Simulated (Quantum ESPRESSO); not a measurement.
# Cd K-edge XANES of CdAg (Pm-3m), part 3 of 3

Aim: the near-edge shape at the Cd K edge of CdAg (Pm-3m), and what the core hole does to it.

Quantum ESPRESSO 7.5; X-ray absorption near-edge structure, plane-wave PAW PBEsol, one-electron final states by a Lanczos continued fraction.

So far. Step 3 (Spectrum without a core hole, Cd atom 1): Main maxima below 30 eV (height): 12.4 eV (1.21) and 28.1 eV (1.23). A K edge sees empty p states on the absorber. Step 7 (Spectrum with XCH, Cd atom 1): Main maxima below 30 eV (height): 9.8 eV (1.15) and 26.5 eV (1.10). 

### 8. Spectrum with XCH, other settings, Cd atom 1

Another set-up is tried: cut_occ_states from yes to no.

xspectra.in reads:

```
&input_xspectra
   calculation='xanes_dipole', edge='K'
   prefix='x', outdir='tmp', xiabs=1, xe0=13.0502
   xonly_plot=.false., x_save_file='xanes.sav'
   xniter=3000, xcheck_conv=20, xerror=0.005
   xcoordcrys=.false., xepsilon(1)=1, xepsilon(2)=0, xepsilon(3)=0
/
&plot
   xnepoint=501, xemin=-10, xemax=70, terminator=.true., cut_occ_states=.false.
   xgamma=0.4
/
&pseudos
   filecore='../Cd.wfc'
/
&cut_occ
   cut_desmooth=0.1, cut_stepl=0.05, cut_stepu=0.05, cut_ierror=1e-5
/
4 4 4 0 0 0
```

Run with:

```sh
OMP_NUM_THREADS=1 mpirun --oversubscribe --bind-to none -np 4 xspectra.x -nk 4 -in xspectra.in > xspectra.out
```

Log:

```text
     [... banner and references ...]
Reading input_file

     calculation: xanes_dipole

     xepsilon  [cartesian coordinates]:   1.000000   0.000000   0.000000

     xonly_plot: FALSE
        => complete calculation: Lanczos + spectrum plot

     filecore (core-wavefunction file): ../Cd.wfc

     main plot parameters:
        cut_occ_states: FALSE
        gamma_mode:  constant
        -> using xgamma [eV]:  0.40
        xemin [eV]: -10.00
        xemax [eV]:  70.00
        xnepoint:  501
        xe0 [eV]:  13.050200 (energy zero read in input file)

[...]
x_save_file name:
     ->  xanes.sav
     x_save_file version:  2

     ... End STEP 1 ...

     ... Begin STEP 2 ...

     The spectrum is calculated using the following parameters:
        xe0 [eV]:   13.0502
        the occupied states are NOT eliminated from the spectrum
        xemin [eV]: -10.00
        xemax [eV]:  70.00
        xnepoint:  501
        constant broadening parameter [eV]:    0.400
        Core level energy [eV]: -0.2671E+05
         (from electron binding energy of neutral atoms in X-ray data booklet)

     Cross-section successfully written in xanes.dat

     ... End STEP 2 ...

                                END JOB XSpectra
```

It took 28 s on 4 MPI ranks of Intel Xeon 6975P-C (Granite Rapids), shared host; peak memory 0.31 GiB.

The run finished. A setting was moved off its sound value on purpose, so it serves as a test and not as the result.

The fault put into the input: transitions to filled states aren't cut.

This run also has another mesh (4×4×4 against 5×5×5), so the 7 % r.m.s. difference can't be laid on the changed setting alone. The highest intensity below 24 eV goes from 9.8 eV (1.15) to 9.0 eV (1.12).

| E (eV) | first run | this run |
| --- | --- | --- |
| -2.0 | 0.36 | 0.61 |
| -0.5 | 0.48 | 0.69 |
| 1.0 | 0.63 | 0.78 |
| 2.5 | 0.80 | 0.88 |
| 4.0 | 0.95 | 0.98 |
| 5.5 | 1.06 | 1.06 |
| 7.0 | 1.12 | 1.11 |
| 8.5 | 1.14 | 1.12 |
| 10.0 | 1.15 | 1.12 |
| 11.5 | 1.14 | 1.10 |
| 13.0 | 1.09 | 1.06 |
| 14.5 | 1.03 | 0.99 |
| 16.0 | 0.99 | 0.95 |
| 17.5 | 0.98 | 0.94 |
| 19.0 | 1.00 | 0.96 |
| 20.5 | 1.02 | 0.97 |
| 22.0 | 1.04 | 0.99 |
| 23.5 | 1.06 | 1.02 |
| 25.0 | 1.09 | 1.04 |
| 26.5 | 1.10 | 1.05 |
| 28.0 | 1.09 | 1.04 |
| 29.5 | 1.08 | 1.03 |
| 31.0 | 1.06 | 1.01 |

### 9. Supercell with FCH, Cd atom 1

The holes are 5.8 Å apart. The excited electron is left out and a uniform background balances the charge.

Changed against the first core-hole run: core hole to FCH.

scf.in reads:

```
&control
   calculation='scf', prefix='x', pseudo_dir='../pp', outdir='tmp', tprnfor=.true.
/
&system
   ibrav=0, nat=8, ntyp=3, nbnd=57
   ecutwfc=45, ecutrho=560
   occupations='smearing', smearing='mv', degauss=0.015
   tot_charge=1
/
&electrons
   conv_thr=8.0e-08, electron_maxstep=120
   mixing_beta=0.5
/
ATOMIC_SPECIES
Cd0 1.0 Cd.pbesol-n-kjpaw-1sch.UPF
Cd 1.0 Cd.pbesol-n-kjpaw.UPF
Ag 1.0 Ag.pbesol-n-kjpaw.UPF
CELL_PARAMETERS angstrom
  3.33000000 3.33000000 3.33000000
  -3.33000000 3.33000000 -3.33000000
  -3.33000000 3.33000000 3.33000000
ATOMIC_POSITIONS crystal
Cd0  0.50000000 0.00000000 0.00000000
Cd   0.00000000 0.50000000 0.00000000
Cd   0.50000000 0.50000000 0.50000000
Cd   0.00000000 0.00000000 0.50000000
Ag   0.00000000 0.00000000 0.00000000
Ag   0.50000000 0.50000000 0.00000000
Ag   0.00000000 0.50000000 0.50000000
Ag   0.50000000 0.00000000 0.50000000
K_POINTS automatic
6 6 6 0 0 0
```

Run with:

```sh
OMP_NUM_THREADS=1 mpirun --oversubscribe --bind-to none -np 4 pw.x -nk 4 -in scf.in > scf.out
```

Log:

```text
     [... banner and references ...]
[banner, memory and clock lines left out]
using ibrav=0 with symmetry is DISCOURAGED, use correct ibrav instead

     G-vector sticks info

     bravais-lattice index     =            0
     lattice parameter (alat)  =      10.8994  a.u.
     unit-cell volume          =     996.7570 (a.u.)^3
     number of atoms/cell      =            8
     number of atomic types    =            3
     number of electrons       =        92.00
     number of Kohn-Sham states=           57
     kinetic-energy cutoff     =      45.0000  Ry
     charge density cutoff     =     560.0000  Ry
     scf convergence threshold =      8.0E-08
     mixing beta               =       0.5000
     number of iterations used =            8  plain     mixing
     Exchange-correlation= SLA  PW   PSX  PSC
                           (   1   4  10   8   0   0   0)

     celldm(1)=  10.899429  celldm(2)=   0.000000  celldm(3)=   0.000000
     celldm(4)=   0.000000  celldm(5)=   0.000000  celldm(6)=   0.000000

     crystal axes: (cart. coord. in units of alat)
               a(1) = (   0.577350   0.577350   0.577350 )
               a(2) = (  -0.577350   0.577350  -0.577350 )
               a(3) = (  -0.577350   0.577350   0.577350 )

     reciprocal axes: (cart. coord. in units 2 pi/alat)
               b(1) = (  0.866025  0.866025  0.000000 )
               b(2) = ( -0.000000  0.866025 -0.866025 )
               b(3) = ( -0.866025 -0.000000  0.866025 )

     PseudoPot. #1 for Cd:     Pseudo is Projector augmented-wave + core cor, Zval = 13.0

     PseudoPot. #2 for Cd:     Pseudo is Projector augmented-wave + core cor, Zval = 12.0

[...]
ethr =  1.46E-10,  avg # of iterations =  4.4

     End of self-consistent calculation

          k = 0.0000 0.0000 0.0000 (  5089 PWs)   bands (ev):

    -1.8120  -1.8120  -1.8120  -1.7567  -1.7567   3.7205   3.8234   3.8234
     3.8234   3.8578   3.8578   4.0953   4.1509   4.1509   4.1509   4.3776
     4.3776   4.3776   4.4824   4.4824   4.8818   6.7960   6.9878   6.9878
     7.8028   7.8028   8.0347   8.0347   8.0347   8.4530   8.4530   8.4530
     8.6510   8.6510   8.6510   8.7254   8.7254   8.7254   8.9740   8.9740
     8.9740  11.0020  11.0020  11.0020  11.6514  11.6514  11.6514  13.2216
    14.4464  14.4464  14.6936  14.6936  14.6936  17.8099  17.8099  17.8099
    22.2714

     [... bands of 15 further k-points ...]

     the Fermi energy is    12.7769 ev

!    total energy              =   -2896.70855633 Ry
     total all-electron energy =    -85276.276264 Ry
     estimated scf accuracy    <          4.9E-09 Ry
     smearing contrib. (-TS)   =      -0.00031432 Ry
     internal energy E=F+TS    =   -2896.70824201 Ry

     The total energy is F=E-TS. E is the sum of the following terms:
     one-electron contribution =     -52.40375635 Ry
     hartree contribution      =     142.48128055 Ry
     xc contribution           =    -179.06507238 Ry
     ewald contribution        =    -626.42139912 Ry
     one-center paw contrib.   =   -2181.29929471 Ry

     convergence has been achieved in  10 iterations

     Forces acting on atoms (cartesian axes, Ry/au):

     atom    1 type  1   force =    -0.00000000    0.00000000    0.00000000
     atom    2 type  2   force =    -0.00000000   -0.00000000    0.00000000
     atom    3 type  2   force =     0.00000000   -0.00000000    0.00000000
[...]
atom    7 type  3   force =    -0.00000000    0.00000000    0.00000000
     atom    8 type  3   force =     0.00000000   -0.00000000    0.00000000

     Total force =     0.000000     Total SCF correction =     0.000000

     XML data file, charge density, pseudopotentials, collected wavefunctions
```

Run time: 36 s. Hardware: 4 MPI ranks; peak memory 0.36 GiB.

Energy with the hole: -1160242.846 eV, cores included.

### 10. Spectrum with FCH, Cd atom 1

Changed against the first core-hole run: core hole to FCH.

xspectra.in reads:

```
&input_xspectra
   calculation='xanes_dipole', edge='K'
   prefix='x', outdir='tmp', xiabs=1, xe0=12.7769
   xonly_plot=.false., x_save_file='xanes.sav'
   xniter=3000, xcheck_conv=20, xerror=0.005
   xcoordcrys=.false., xepsilon(1)=1, xepsilon(2)=0, xepsilon(3)=0
/
&plot
   xnepoint=501, xemin=-10, xemax=70, terminator=.true., cut_occ_states=.true.
   xgamma=0.4
/
&pseudos
   filecore='../Cd.wfc'
/
&cut_occ
   cut_desmooth=0.1, cut_stepl=0.05, cut_stepu=0.05, cut_ierror=1e-5
/
5 5 5 0 0 0
```

Run with:

```sh
OMP_NUM_THREADS=1 mpirun --oversubscribe --bind-to none -np 4 xspectra.x -nk 4 -in xspectra.in > xspectra.out
```

Log:

```text
     [... banner and references ...]
Reading input_file

     calculation: xanes_dipole

     xepsilon  [cartesian coordinates]:   1.000000   0.000000   0.000000

     xonly_plot: FALSE
        => complete calculation: Lanczos + spectrum plot

     filecore (core-wavefunction file): ../Cd.wfc

     main plot parameters:
        cut_occ_states: TRUE
        gamma_mode:  constant
        -> using xgamma [eV]:  0.40
        xemin [eV]: -10.00
        xemax [eV]:  70.00
        xnepoint:  501
        xe0 [eV]:  12.776900 (energy zero read in input file)

[...]
x_save_file name:
     ->  xanes.sav
     x_save_file version:  2

     ... End STEP 1 ...

     ... Begin STEP 2 ...

     The spectrum is calculated using the following parameters:
        xe0 [eV]:   12.7769
        the occupied states are elimintate from the spectrum
        xemin [eV]: -10.00
        xemax [eV]:  70.00
        xnepoint:  501
        constant broadening parameter [eV]:    0.400
        Core level energy [eV]: -0.2671E+05
         (from electron binding energy of neutral atoms in X-ray data booklet)

     Cross-section successfully written in xanes.dat

     ... End STEP 2 ...

                                END JOB XSpectra
```

Elapsed: 54 s, on 4 MPI ranks; peak memory 0.31 GiB; 3.6 min of CPU time.

| E (eV) | first run | this run |
| --- | --- | --- |
| -2.0 | 0.36 | 0.36 |
| -1.0 | 0.44 | 0.43 |
| 0.0 | 0.53 | 0.53 |
| 1.0 | 0.63 | 0.63 |
| 2.0 | 0.74 | 0.73 |
| 3.0 | 0.85 | 0.83 |
| 4.0 | 0.95 | 0.93 |
| 5.0 | 1.03 | 1.01 |
| 6.0 | 1.08 | 1.08 |
| 7.0 | 1.12 | 1.12 |
| 8.0 | 1.14 | 1.14 |
| 9.0 | 1.15 | 1.15 |
| 10.0 | 1.15 | 1.16 |
| 11.0 | 1.15 | 1.15 |
| 12.0 | 1.13 | 1.14 |
| 13.0 | 1.09 | 1.11 |
| 14.0 | 1.05 | 1.07 |
| 15.0 | 1.01 | 1.03 |
| 16.0 | 0.99 | 1.00 |
| 17.0 | 0.98 | 0.98 |
| 18.0 | 0.99 | 0.98 |
| 19.0 | 1.00 | 0.99 |
| 20.0 | 1.01 | 1.01 |
| 21.0 | 1.02 | 1.02 |
| 22.0 | 1.04 | 1.03 |
| 23.0 | 1.05 | 1.05 |
| 24.0 | 1.07 | 1.07 |
| 25.0 | 1.09 | 1.09 |
| 26.0 | 1.10 | 1.10 |
| 27.0 | 1.10 | 1.10 |
| 28.0 | 1.09 | 1.09 |
| 29.0 | 1.08 | 1.09 |
| 30.0 | 1.07 | 1.07 |
| 31.0 | 1.06 | 1.06 |
| 32.0 | 1.06 | 1.06 |

Against the first run the r.m.s. difference is 1 %. The highest intensity below 24 eV goes from 9.8 eV (1.15) to 10.2 eV (1.16).

The photon energy of the zero moves by -0.13 eV.

### 11. Reference energy of the cell

The cell and mesh change for the next run, so it gets a reference energy of its own.

scf.in reads:

```
&control
   calculation='scf', prefix='x', pseudo_dir='../pp', outdir='tmp', tprnfor=.true.
/
&system
   ibrav=0, nat=2, ntyp=2, nbnd=16
   ecutwfc=45, ecutrho=560
   occupations='smearing', smearing='mv', degauss=0.015
/
&electrons
   conv_thr=2.0e-08, electron_maxstep=120
   mixing_beta=0.5
/
ATOMIC_SPECIES
Cd 1.0 Cd.pbesol-n-kjpaw.UPF
Ag 1.0 Ag.pbesol-n-kjpaw.UPF
CELL_PARAMETERS angstrom
  3.33000000 0.00000000 0.00000000
  0.00000000 3.33000000 0.00000000
  0.00000000 0.00000000 3.33000000
ATOMIC_POSITIONS crystal
Cd   0.50000000 0.50000000 0.50000000
Ag   0.00000000 0.00000000 0.00000000
K_POINTS automatic
8 8 8 0 0 0
```

Run with:

```sh
OMP_NUM_THREADS=1 mpirun --oversubscribe --bind-to none -np 4 pw.x -nk 4 -in scf.in > scf.out
```

Log:

```text
     [... banner and references ...]
[banner, memory and clock lines left out]
using ibrav=0 with symmetry is DISCOURAGED, use correct ibrav instead

     G-vector sticks info

     bravais-lattice index     =            0
     lattice parameter (alat)  =       6.2928  a.u.
     unit-cell volume          =     249.1892 (a.u.)^3
     number of atoms/cell      =            2
     number of atomic types    =            2
[...]
ewald contribution        =    -153.12686983 Ry
     one-center paw contrib.   =    -553.04902903 Ry

     convergence has been achieved in   8 iterations

     Forces acting on atoms (cartesian axes, Ry/au):

     atom    1 type  1   force =     0.00000000    0.00000000    0.00000000
     atom    2 type  2   force =     0.00000000    0.00000000    0.00000000

     Total force =     0.000000     Total SCF correction =     0.000000

     XML data file, charge density, pseudopotentials, collected wavefunctions
[key lines of the parts left out:]
!    total energy              =    -726.84172525 Ry
the Fermi energy is    12.5199 ev
```

The job ended after 5.4 s (4 MPI ranks; peak memory 0.11 GiB).

### 12. Cell with XCH, Cd atom 1

A smaller cell brings the holes closer; here they are 3.3 Å apart.

Changed against the first core-hole run: supercell atoms from 8 to 2.

scf.in: that of step 11 with these lines changed.

```diff
@@ -13,3 +13,3 @@
 ATOMIC_SPECIES
-Cd 1.0 Cd.pbesol-n-kjpaw.UPF
+Cd0 1.0 Cd.pbesol-n-kjpaw-1sch.UPF
 Ag 1.0 Ag.pbesol-n-kjpaw.UPF
@@ -20,3 +20,3 @@
 ATOMIC_POSITIONS crystal
-Cd   0.50000000 0.50000000 0.50000000
+Cd0  0.50000000 0.50000000 0.50000000
 Ag   0.00000000 0.00000000 0.00000000
```

Log:

```text
     [... banner and references ...]
[banner, memory and clock lines left out]
using ibrav=0 with symmetry is DISCOURAGED, use correct ibrav instead

     G-vector sticks info

     bravais-lattice index     =            0
     lattice parameter (alat)  =       6.2928  a.u.
     unit-cell volume          =     249.1892 (a.u.)^3
     number of atoms/cell      =            2
     number of atomic types    =            2
[...]
ewald contribution        =    -167.20251140 Ry
     one-center paw contrib.   =    -522.30905789 Ry

     convergence has been achieved in   9 iterations

     Forces acting on atoms (cartesian axes, Ry/au):

     atom    1 type  1   force =     0.00000000    0.00000000    0.00000000
     atom    2 type  2   force =     0.00000000    0.00000000    0.00000000

     Total force =     0.000000     Total SCF correction =     0.000000

     XML data file, charge density, pseudopotentials, collected wavefunctions
[key lines of the parts left out:]
!    total energy              =    -715.22165260 Ry
the Fermi energy is    14.3283 ev
```

Elapsed: 5.8 s, on 4 MPI ranks; peak memory 0.11 GiB.

### 13. Spectrum with XCH, Cd atom 1

Changed against the first core-hole run: supercell atoms from 8 to 2.

xspectra.in: that of step 10 with these lines changed.

```diff
@@ -2,3 +2,3 @@
    calculation='xanes_dipole', edge='K'
-   prefix='x', outdir='tmp', xiabs=1, xe0=12.7769
+   prefix='x', outdir='tmp', xiabs=1, xe0=14.3283
    xonly_plot=.false., x_save_file='xanes.sav'
@@ -17,2 +17,2 @@
 /
-5 5 5 0 0 0
+7 7 7 0 0 0
```

Run with:

```sh
OMP_NUM_THREADS=1 mpirun --oversubscribe --bind-to none -np 4 xspectra.x -nk 4 -in xspectra.in > xspectra.out
```

Log:

```text
     [... banner and references ...]
Reading input_file

     calculation: xanes_dipole

     xepsilon  [cartesian coordinates]:   1.000000   0.000000   0.000000

     xonly_plot: FALSE
        => complete calculation: Lanczos + spectrum plot

     filecore (core-wavefunction file): ../Cd.wfc

     main plot parameters:
        cut_occ_states: TRUE
        gamma_mode:  constant
        -> using xgamma [eV]:  0.40
        xemin [eV]: -10.00
        xemax [eV]:  70.00
        xnepoint:  501
        xe0 [eV]:  14.328300 (energy zero read in input file)

[...]
x_save_file name:
     ->  xanes.sav
     x_save_file version:  2

     ... End STEP 1 ...

     ... Begin STEP 2 ...

     The spectrum is calculated using the following parameters:
        xe0 [eV]:   14.3283
        the occupied states are elimintate from the spectrum
        xemin [eV]: -10.00
        xemax [eV]:  70.00
        xnepoint:  501
        constant broadening parameter [eV]:    0.400
        Core level energy [eV]: -0.2671E+05
         (from electron binding energy of neutral atoms in X-ray data booklet)

     Cross-section successfully written in xanes.dat

     ... End STEP 2 ...

                                END JOB XSpectra
```

The job ended after 11 s (4 MPI ranks; peak memory 0.1 GiB).

These settings depart from the first run's and aren't meant as converged.

Against the first run the r.m.s. difference is 3 %. The highest intensity below 24 eV goes from 9.8 eV (1.15) to 8.6 eV (1.11).

| E (eV) | first run | this run |
| --- | --- | --- |
| -2.0 | 0.36 | 0.37 |
| -0.5 | 0.48 | 0.50 |
| 1.0 | 0.63 | 0.67 |
| 2.5 | 0.80 | 0.84 |
| 4.0 | 0.95 | 0.98 |
| 5.5 | 1.06 | 1.07 |
| 7.0 | 1.12 | 1.11 |
| 8.5 | 1.14 | 1.11 |
| 10.0 | 1.15 | 1.11 |
| 11.5 | 1.14 | 1.10 |
| 13.0 | 1.09 | 1.05 |
| 14.5 | 1.03 | 1.02 |
| 16.0 | 0.99 | 1.00 |
| 17.5 | 0.98 | 1.00 |
| 19.0 | 1.00 | 1.01 |
| 20.5 | 1.02 | 1.03 |
| 22.0 | 1.04 | 1.05 |
| 23.5 | 1.06 | 1.07 |
| 25.0 | 1.09 | 1.08 |
| 26.5 | 1.10 | 1.07 |
| 28.0 | 1.09 | 1.05 |
| 29.5 | 1.08 | 1.03 |
| 31.0 | 1.06 | 1.03 |

### 14. With and without the hole

Both curves are counted from their own zero, so only the shift of weight within the empty states shows.

| E (eV) | no hole | XCH |
| --- | --- | --- |
| -2.0 | 0.30 | 0.36 |
| -1.0 | 0.36 | 0.44 |
| 0.0 | 0.44 | 0.53 |
| 1.0 | 0.52 | 0.63 |
| 2.0 | 0.61 | 0.74 |
| 3.0 | 0.70 | 0.85 |
| 4.0 | 0.79 | 0.95 |
| 5.0 | 0.89 | 1.03 |
| 6.0 | 0.97 | 1.08 |
| 7.0 | 1.04 | 1.12 |
| 8.0 | 1.09 | 1.14 |
| 9.0 | 1.14 | 1.15 |
| 10.0 | 1.17 | 1.15 |
| 11.0 | 1.19 | 1.15 |
| 12.0 | 1.21 | 1.13 |
| 13.0 | 1.21 | 1.09 |
| 14.0 | 1.18 | 1.05 |
| 15.0 | 1.15 | 1.01 |
| 16.0 | 1.11 | 0.99 |
| 17.0 | 1.09 | 0.98 |
| 18.0 | 1.09 | 0.99 |
| 19.0 | 1.09 | 1.00 |
| 20.0 | 1.10 | 1.01 |
| 21.0 | 1.11 | 1.02 |
| 22.0 | 1.12 | 1.04 |
| 23.0 | 1.14 | 1.05 |
| 24.0 | 1.16 | 1.07 |
| 25.0 | 1.19 | 1.09 |
| 26.0 | 1.21 | 1.10 |
| 27.0 | 1.22 | 1.10 |
| 28.0 | 1.23 | 1.09 |
| 29.0 | 1.22 | 1.08 |
| 30.0 | 1.21 | 1.07 |
| 31.0 | 1.20 | 1.06 |
| 32.0 | 1.18 | 1.06 |

With each curve scaled to its own mean, the area from −2 to 6 eV with the hole is 5.9 against 4.9, and the centre of weight from −1 to 20 eV moves by -0.6 eV: the hole pulls the absorber's empty states down.

### 15. Runs not followed above

These runs aren't followed: redraws of a spectrum that repeat one shown, runs with a planted fault or a state judged unsound, or a program's part that gave no sound spectrum.

| program | step | status | elapsed |
| --- | --- | --- | --- |
| Quantum ESPRESSO | no core hole, redrawn | converged | 3.4 s |
| Quantum ESPRESSO | spectrum with XCH, redrawn | converged | 2 s |

### 16. Summary of results

```
absorber and edge             : Cd K, atom 1 of the ground-state input (counted from 1)
surroundings                  : 8 Ag at 2.88 Å and 6 Cd at 3.33 Å (cube and octahedron, as in bcc, site symmetry m-3m)
highest intensity below 24 eV : 9.8 eV above the zero, height 1.15
```

In words: The Cd K edge of atom 1, with 8 Ag at 2.88 Å and 6 Cd at 3.33 Å (cube and octahedron, as in bcc, site symmetry m-3m), has its highest intensity of the first 24 eV at 9.8 eV above the zero, 1.2 times the mean level of the first 20 eV (Lorentzian half width 3.64 eV (not a setting of the program: the run's 0.4 eV curve was folded afterwards with a further Lorentzian)). With each curve scaled to its own mean, the area from −2 to 6 eV with the hole is 5.9 against 4.9, and the centre of weight from −1 to 20 eV moves by -0.6 eV: the hole pulls the absorber's empty states down. Changing the core hole to FCH alters the shape by 1 % r.m.s., so the result is insensitive to this choice. A cell with holes 3.3 Å apart changes the curve by 3 % r.m.s. (2 % after the best shift). The holes are only 5.8 Å apart, so the shape is probably not converged with cell size; no larger cell was run here. The structure is a published determination, not relaxed.

[Banner, clock and machine lines of the logs are left out without a mark of their own.]

[Logs are printed without paths, hosts, clocks, repeated set-up lines and the standing remarks that a program may print on its own settings, such as how far it seeks lower states.]

[Hosts, paths, dates, database ids (printed as entryN), source tags and the programs' standing remarks are cut or masked in the printed files.]

[Lists of maxima count a maximum above −3 eV only where it reaches 4 % of the highest in the window and stands out from its surroundings by 2 % of it (1.5 % where it reaches 55 %); shoulders and weaker maxima are passed over, and of the rest the first, up to two pre-edge ones and the few strongest are named.]
